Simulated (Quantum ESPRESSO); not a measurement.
## BP (F-43m): what a setting does to the phonons

Aim: how the phonons of BP (F-43m) move with one setting, and at what cost.

Program: Quantum ESPRESSO 7.5. Level of theory: DFT LDA, scalar-relativistic, plane waves, PseudoDojo norm-conserving pseudopotentials. Results are calculated unless marked as measured.

Experimental background.

For BP, zinc blende (metal-flux-grown single crystal, 100 K), “Thermal expansion coefficients of high thermal conducting BAs and BP materials” (2019, arxiv:1906.04101) gives, by single-crystal XRD (Mo K-alpha): lattice constant a (cubic a at 100 K) 4.5383 ± 0.0008 Å.

“Boron phosphide under pressure: in situ study by Raman scattering and X-ray diffraction” (2015, arxiv:1505.05714) reports for BP, zinc blende, by Raman scattering, 514.5 nm, backscattering (synthetic BP; powder or crystal not specified, 300 K): Raman mode (TO at Gamma (T2), ambient spectrum) 794 cm⁻¹ [very weak band; the pressure fit in the same paper quotes about 797 cm-1].

## Step 1: The structure

Symmetry: F-43m, No. 216, cubic system. Conventional cell: a = 4.538 Å, b = 4.538 Å, c = 4.538 Å, α = 90.00°, β = 90.00°, γ = 90.00°. Nearest to B lie 4 P at 1.97 Å. Nearest to P lie 4 B at 1.97 Å. Farther neighbours are not listed.

## Step 2: A first look

A cheap run with smearing and empty bands tells whether the crystal has a gap, which decides between fixed occupations and smearing later on.

File probe.in:

```
&CONTROL
  calculation = 'scf'
  prefix      = 'x'
  outdir      = './tmp'
  pseudo_dir  = './pseudo'
  tprnfor     = .true.
  tstress     = .true.
  verbosity   = 'high'
/
&SYSTEM
  ibrav       = 2
  celldm(1)   = 8.57557715
  nat         = 2
  ntyp        = 2
  ecutwfc     = 84.0
  occupations = 'smearing'
  smearing    = 'gaussian'
  degauss     = 0.01
/
&ELECTRONS
  conv_thr         = 1.0d-07
  mixing_beta      = 0.7
  electron_maxstep = 100
/
ATOMIC_SPECIES
 B      10.8100  B.upf
 P      30.9738  P.upf
ATOMIC_POSITIONS crystal
 B      0.000000000   0.000000000   0.000000000
 P      0.250000000   0.250000000   0.250000000
K_POINTS automatic
 6 6 6 0 0 0
```

Command:

```bash
OMP_NUM_THREADS=1 mpirun -n 8 pw.x -nk 8 -in probe.in > probe.out
```

The log of the run:

```text
[banners, grids, parts of the stress and lines that vanish by symmetry left out]
Program PWSCF v.7.5
     bravais-lattice index     =            2
     lattice parameter (alat)  =       8.5756  a.u.
[...]
kinetic-energy cutoff     =      84.0000  Ry
     charge density cutoff     =     336.0000  Ry
     scf convergence threshold =      1.0E-07
[...]
Exchange-correlation= SLA  PW   NOGX NOGC
                           (   1   4   0   0   0   0   0)
[...]
24 Sym. Ops. (no inversion) found
[...]
(     0          1          0      )
                  (     0          0          1      )
[...]
(  0.0000000  1.0000000  0.0000000 )
                  (  0.0000000  0.0000000  1.0000000 )
[...]
(     1          0         -1      )
                  (     0          0         -1      )
[...]
(  0.0000000  1.0000000  0.0000000 )
[...]
(    -1          0          1      )
                  (    -1          0          0      )
[...]
(  0.0000000  0.0000000  1.0000000 )
                  (  0.0000000 -1.0000000  0.0000000 )
[...]
number of k points=    16  Gaussian smearing, width (Ry)=  0.0100
[...]
End of self-consistent calculation
[...]
the Fermi energy is     9.6462 ev
!    total energy              =     -19.88983981 Ry
[...]
convergence has been achieved in   6 iterations
[...]
atom    1 type  1   force =    -0.00000000   -0.00000000   -0.00000000
     atom    2 type  2   force =    -0.00000000    0.00000000    0.00000000
[...]
Total force =     0.000000     Total SCF correction =     0.000000
[...]
total   stress  (Ry/bohr**3)                   (kbar)     P=      -54.30
[...]
XML data file, charge density, pseudopotentials, collected wavefunctions

   JOB DONE.
```

Elapsed: 1.1 s, on 8 MPI ranks of Arm Neoverse V2, shared host; 8.5 s of CPU time.

This step gave:

```yaml
volume_per_atom: 11.68 Å³
pressure: -5.43 GPa
gap_on_the_k_mesh: 1.315 eV
```

A gap of 1.3 eV opens on this mesh, so the crystal is taken as an insulator; the start stands at -5.4 GPa.

## Step 3: Relaxation

The relaxation runs at a cutoff a fifth above that of the response, since stress converges more slowly with the basis than frequencies do. Forces and stress are brought to rest with tight thresholds.

File relax.in:

```
&CONTROL
  calculation   = 'vc-relax'
  prefix        = 'x'
  outdir        = './tmp'
  pseudo_dir    = './pseudo'
  tprnfor       = .true.
  tstress       = .true.
  forc_conv_thr = 2.0d-05
  etot_conv_thr = 1.0d-07
  nstep         = 40
/
&SYSTEM
  ibrav       = 2
  celldm(1)   = 8.57557715
  nat         = 2
  ntyp        = 2
  ecutwfc     = 101
  occupations = 'fixed'
  nbnd        = 6
/
&ELECTRONS
  conv_thr         = 1.0d-11
  mixing_beta      = 0.7
  electron_maxstep = 100
/
&IONS
/
&CELL
  press_conv_thr = 0.2
/
ATOMIC_SPECIES
 B      10.8100  B.upf
 P      30.9738  P.upf
ATOMIC_POSITIONS crystal
 B      0.000000000   0.000000000   0.000000000
 P      0.250000000   0.250000000   0.250000000
K_POINTS automatic
 10 10 10 0 0 0
```

Command:

```bash
OMP_NUM_THREADS=1 mpirun -n 8 pw.x -nk 8 -in relax.in > relax.out
```

The log of the run:

```text
[banners, grids, parts of the stress and lines that vanish by symmetry left out]
[banner, memory and clock lines left out]
Program PWSCF v.7.5

[...]
kinetic-energy cutoff     =     101.0000  Ry
     charge density cutoff     =     404.0000  Ry
     scf convergence threshold =      1.0E-11
[...]
energy convergence thresh.=      1.0E-07
     force convergence thresh. =      2.0E-05
     press convergence thresh. =      2.0E-01
     Exchange-correlation= SLA  PW   NOGX NOGC
                           (   1   4   0   0   0   0   0)
[...]
24 Sym. Ops. (no inversion) found
[...]
number of k points=    47
[...]
End of self-consistent calculation
[...]
highest occupied, lowest unoccupied level (ev):     9.0220   10.2231
!    total energy              =     -19.89112472 Ry
[...]
convergence has been achieved in  10 iterations
[...]
atom    1 type  1   force =     0.00000000    0.00000000    0.00000000
     atom    2 type  2   force =     0.00000000    0.00000000    0.00000000
     Total force =     0.000000     Total SCF correction =     0.000000
[...]
total   stress  (Ry/bohr**3)                   (kbar)     P=      -55.50
[...]
number of bfgs steps    =   0
[...]
CELL_PARAMETERS (alat=  8.57557715)
[...]
ATOMIC_POSITIONS (crystal)
B                0.0000000000        0.0000000000        0.0000000000
P                0.2500000000        0.2500000000        0.2500000000
[...]
New effective cutoffs (rho, wfc):  409.23  102.91
[...]
End of self-consistent calculation
[...]
highest occupied, lowest unoccupied level (ev):     9.4088   10.5781
!    total energy              =     -19.89211472 Ry
[...]
convergence has been achieved in   7 iterations
[...]
atom    1 type  1   force =    -0.00000000    0.00000000   -0.00000000
     atom    2 type  2   force =     0.00000000   -0.00000000    0.00000000
     Total force =     0.000000     Total SCF correction =     0.000000
[...]
total   stress  (Ry/bohr**3)                   (kbar)     P=       -9.35
[...]
number of bfgs steps    =   1
[...]
CELL_PARAMETERS (alat=  8.57557715)
[...]
ATOMIC_POSITIONS (crystal)
B               -0.0000000000       -0.0000000000        0.0000000000
P                0.2500000000        0.2500000000        0.2500000000
[...]
New effective cutoffs (rho, wfc):  410.78  103.30
[...]
End of self-consistent calculation
[...]
highest occupied, lowest unoccupied level (ev):     9.4868   10.6497
!    total energy              =     -19.89214105 Ry
[...]
convergence has been achieved in   9 iterations
[...]
atom    1 type  1   force =    -0.00000000   -0.00000000    0.00000000
     atom    2 type  2   force =     0.00000000    0.00000000    0.00000000
     Total force =     0.000000     Total SCF correction =     0.000000
[...]
total   stress  (Ry/bohr**3)                   (kbar)     P=        0.45
[...]
number of bfgs steps    =   2
[...]
CELL_PARAMETERS (alat=  8.57557715)
[...]
ATOMIC_POSITIONS (crystal)
B                0.0000000000        0.0000000000       -0.0000000000
P                0.2500000000        0.2500000000        0.2500000000
[...]
New effective cutoffs (rho, wfc):  410.71  103.29
[...]
End of self-consistent calculation
[...]
highest occupied, lowest unoccupied level (ev):     9.4832   10.6464
!    total energy              =     -19.89214111 Ry
[...]
convergence has been achieved in   6 iterations
[...]
atom    1 type  1   force =     0.00000000   -0.00000000    0.00000000
     atom    2 type  2   force =    -0.00000000    0.00000000   -0.00000000
     Total force =     0.000000     Total SCF correction =     0.000000
[...]
total   stress  (Ry/bohr**3)                   (kbar)     P=       -0.00
[...]
bfgs converged in   4 scf cycles and   3 bfgs steps
[...]
End of BFGS Geometry Optimization
     Final enthalpy           =     -19.8921411072 Ry
     File ./tmp/x.bfgs deleted, as requested
[...]
CELL_PARAMETERS (alat=  8.57557715)
[...]
ATOMIC_POSITIONS (crystal)
B                0.0000000000        0.0000000000       -0.0000000000
P                0.2500000000        0.2500000000        0.2500000000
[...]
Final scf calculation at the relaxed structure.
[...]
kinetic-energy cutoff     =     101.0000  Ry
     charge density cutoff     =     404.0000  Ry
     scf convergence threshold =      1.0E-13
[...]
press convergence thresh. =      2.0E-01
     Exchange-correlation= SLA  PW   NOGX NOGC
                           (   1   4   0   0   0   0   0)
[...]
24 Sym. Ops. (no inversion) found
[...]
number of k points=    47
[...]
c_bands:  1 eigenvalues not converged
[...]
End of self-consistent calculation
[...]
highest occupied, lowest unoccupied level (ev):     9.4832   10.6464
!    total energy              =     -19.89213972 Ry
[...]
convergence has been achieved in  11 iterations
[...]
atom    1 type  1   force =    -0.00000000   -0.00000000    0.00000000
     atom    2 type  2   force =    -0.00000000    0.00000000   -0.00000000
     Total force =     0.000000     Total SCF correction =     0.000000
[...]
total   stress  (Ry/bohr**3)                   (kbar)     P=       -0.01
[...]
XML data file, charge density, pseudopotentials, collected wavefunctions
```

Run time: 8.2 s. Hardware: 8 MPI ranks; 65 s of CPU time.

The steps of the relaxation:

| step | energy less that of the first step (eV) | largest force (eV/Å) | pressure (GPa) | volume (Å³) |
| --- | --- | --- | --- | --- |
| 1 | 0.0000 | 0.0000 | -5.55 | 23.36 |
| 2 | -0.0135 | 0.0000 | -0.93 | 22.71 |
| 3 | -0.0138 | 0.0000 | 0.04 | 22.58 |
| 4 | -0.0138 | 0.0000 | 0.00 | 22.59 |
| 5 | -0.0138 | 0.0000 | 0.00 | 22.59 |

| conventional cell, symmetrised | before | after | change |
| --- | --- | --- | --- |
| a (Å) | 4.538 | 4.487 | -1.1 % |
| b (Å) | 4.538 | 4.487 | -1.1 % |
| c (Å) | 4.538 | 4.487 | -1.1 % |
| volume (Å³/atom) | 11.68 | 11.29 | -3.3 % |

The relaxed structure:

```cif
data_structure
_symmetry_space_group_name_H-M 'P 1'
_symmetry_Int_Tables_number 1
_cell_length_a 3.1729
_cell_length_b 3.1729
_cell_length_c 3.1729
_cell_angle_alpha 60.000
_cell_angle_beta 60.000
_cell_angle_gamma 60.000
_cell_volume 22.59
loop_
_atom_site_label
_atom_site_type_symbol
_atom_site_fract_x
_atom_site_fract_y
_atom_site_fract_z
_atom_site_occupancy
B1 B 0.00000 0.00000 0.00000 1
P2 P 0.25000 0.25000 0.25000 1
```

The last row of the table of steps is pw.x's closing run on a basis chosen anew for the final cell, so its energy can jump.

Numbers from this step:

```yaml
volume_per_atom: 11.29 Å³
pressure: -0.001 GPa
gap_on_the_k_mesh: 1.163 eV
```

The volume changes by -3.3 % from the cell with which this run began.

## Step 4: Self-consistent run for the response

The response is built on this ground state, so it is converged far tighter than an energy would need. With a gap, occupations are fixed, which also allows the response to an electric field.

File scf.in:

```
&CONTROL
  calculation = 'scf'
  prefix      = 'x'
  outdir      = './tmp'
  pseudo_dir  = './pseudo'
  tprnfor     = .true.
  tstress     = .true.
/
&SYSTEM
  ibrav       = 2
  celldm(1)   = 8.47940402
  nat         = 2
  ntyp        = 2
  ecutwfc     = 84.0
  occupations = 'fixed'
  nbnd        = 6
/
&ELECTRONS
  conv_thr         = 1.0d-12
  mixing_beta      = 0.7
  electron_maxstep = 100
/
ATOMIC_SPECIES
 B      10.8100  B.upf
 P      30.9738  P.upf
ATOMIC_POSITIONS crystal
 B      0.000000000   0.000000000   0.000000000
 P      0.250000000   0.250000000   0.250000000
K_POINTS automatic
 12 12 12 0 0 0
```

Command:

```bash
OMP_NUM_THREADS=1 mpirun -n 8 pw.x -nk 8 -in scf.in > scf.out
```

The log of the run:

```text
[banners, grids, parts of the stress and lines that vanish by symmetry left out]
[banner, memory and clock lines left out]
Program PWSCF v.7.5

[...]
kinetic-energy cutoff     =      84.0000  Ry
     charge density cutoff     =     336.0000  Ry
     scf convergence threshold =      1.0E-12
[...]
Exchange-correlation= SLA  PW   NOGX NOGC
                           (   1   4   0   0   0   0   0)
[...]
24 Sym. Ops. (no inversion) found
[...]
number of k points=    72
[...]
c_bands:  1 eigenvalues not converged
[...]
End of self-consistent calculation
[...]
highest occupied, lowest unoccupied level (ev):     9.4831   10.6405
!    total energy              =     -19.89214088 Ry
[...]
convergence has been achieved in  10 iterations
[...]
atom    1 type  1   force =     0.00000000    0.00000000    0.00000000
     atom    2 type  2   force =     0.00000000    0.00000000    0.00000000
     Total force =     0.000000     Total SCF correction =     0.000000
[...]
total   stress  (Ry/bohr**3)                   (kbar)     P=       -0.10
[...]
XML data file, charge density, pseudopotentials, collected wavefunctions
```

The job ended after 2.6 s (8 MPI ranks).

Numbers from this step:

```
pressure          : -0.01 GPa
gap on the k-mesh : 1.157 eV
```

The cell stands at -0.01 GPa, close enough for phonons.

(Continued in part 2 of 4.)

[Host names and launcher messages were left out of these logs when they were recorded.]

[Logs are printed without paths, hosts, clocks, repeated set-up lines and the standing remarks that a program may print on its own settings, such as how far it seeks lower states.]

[Hosts, paths, dates, database ids (printed as entryN), source tags and the programs' standing remarks are cut or masked in the printed files.]
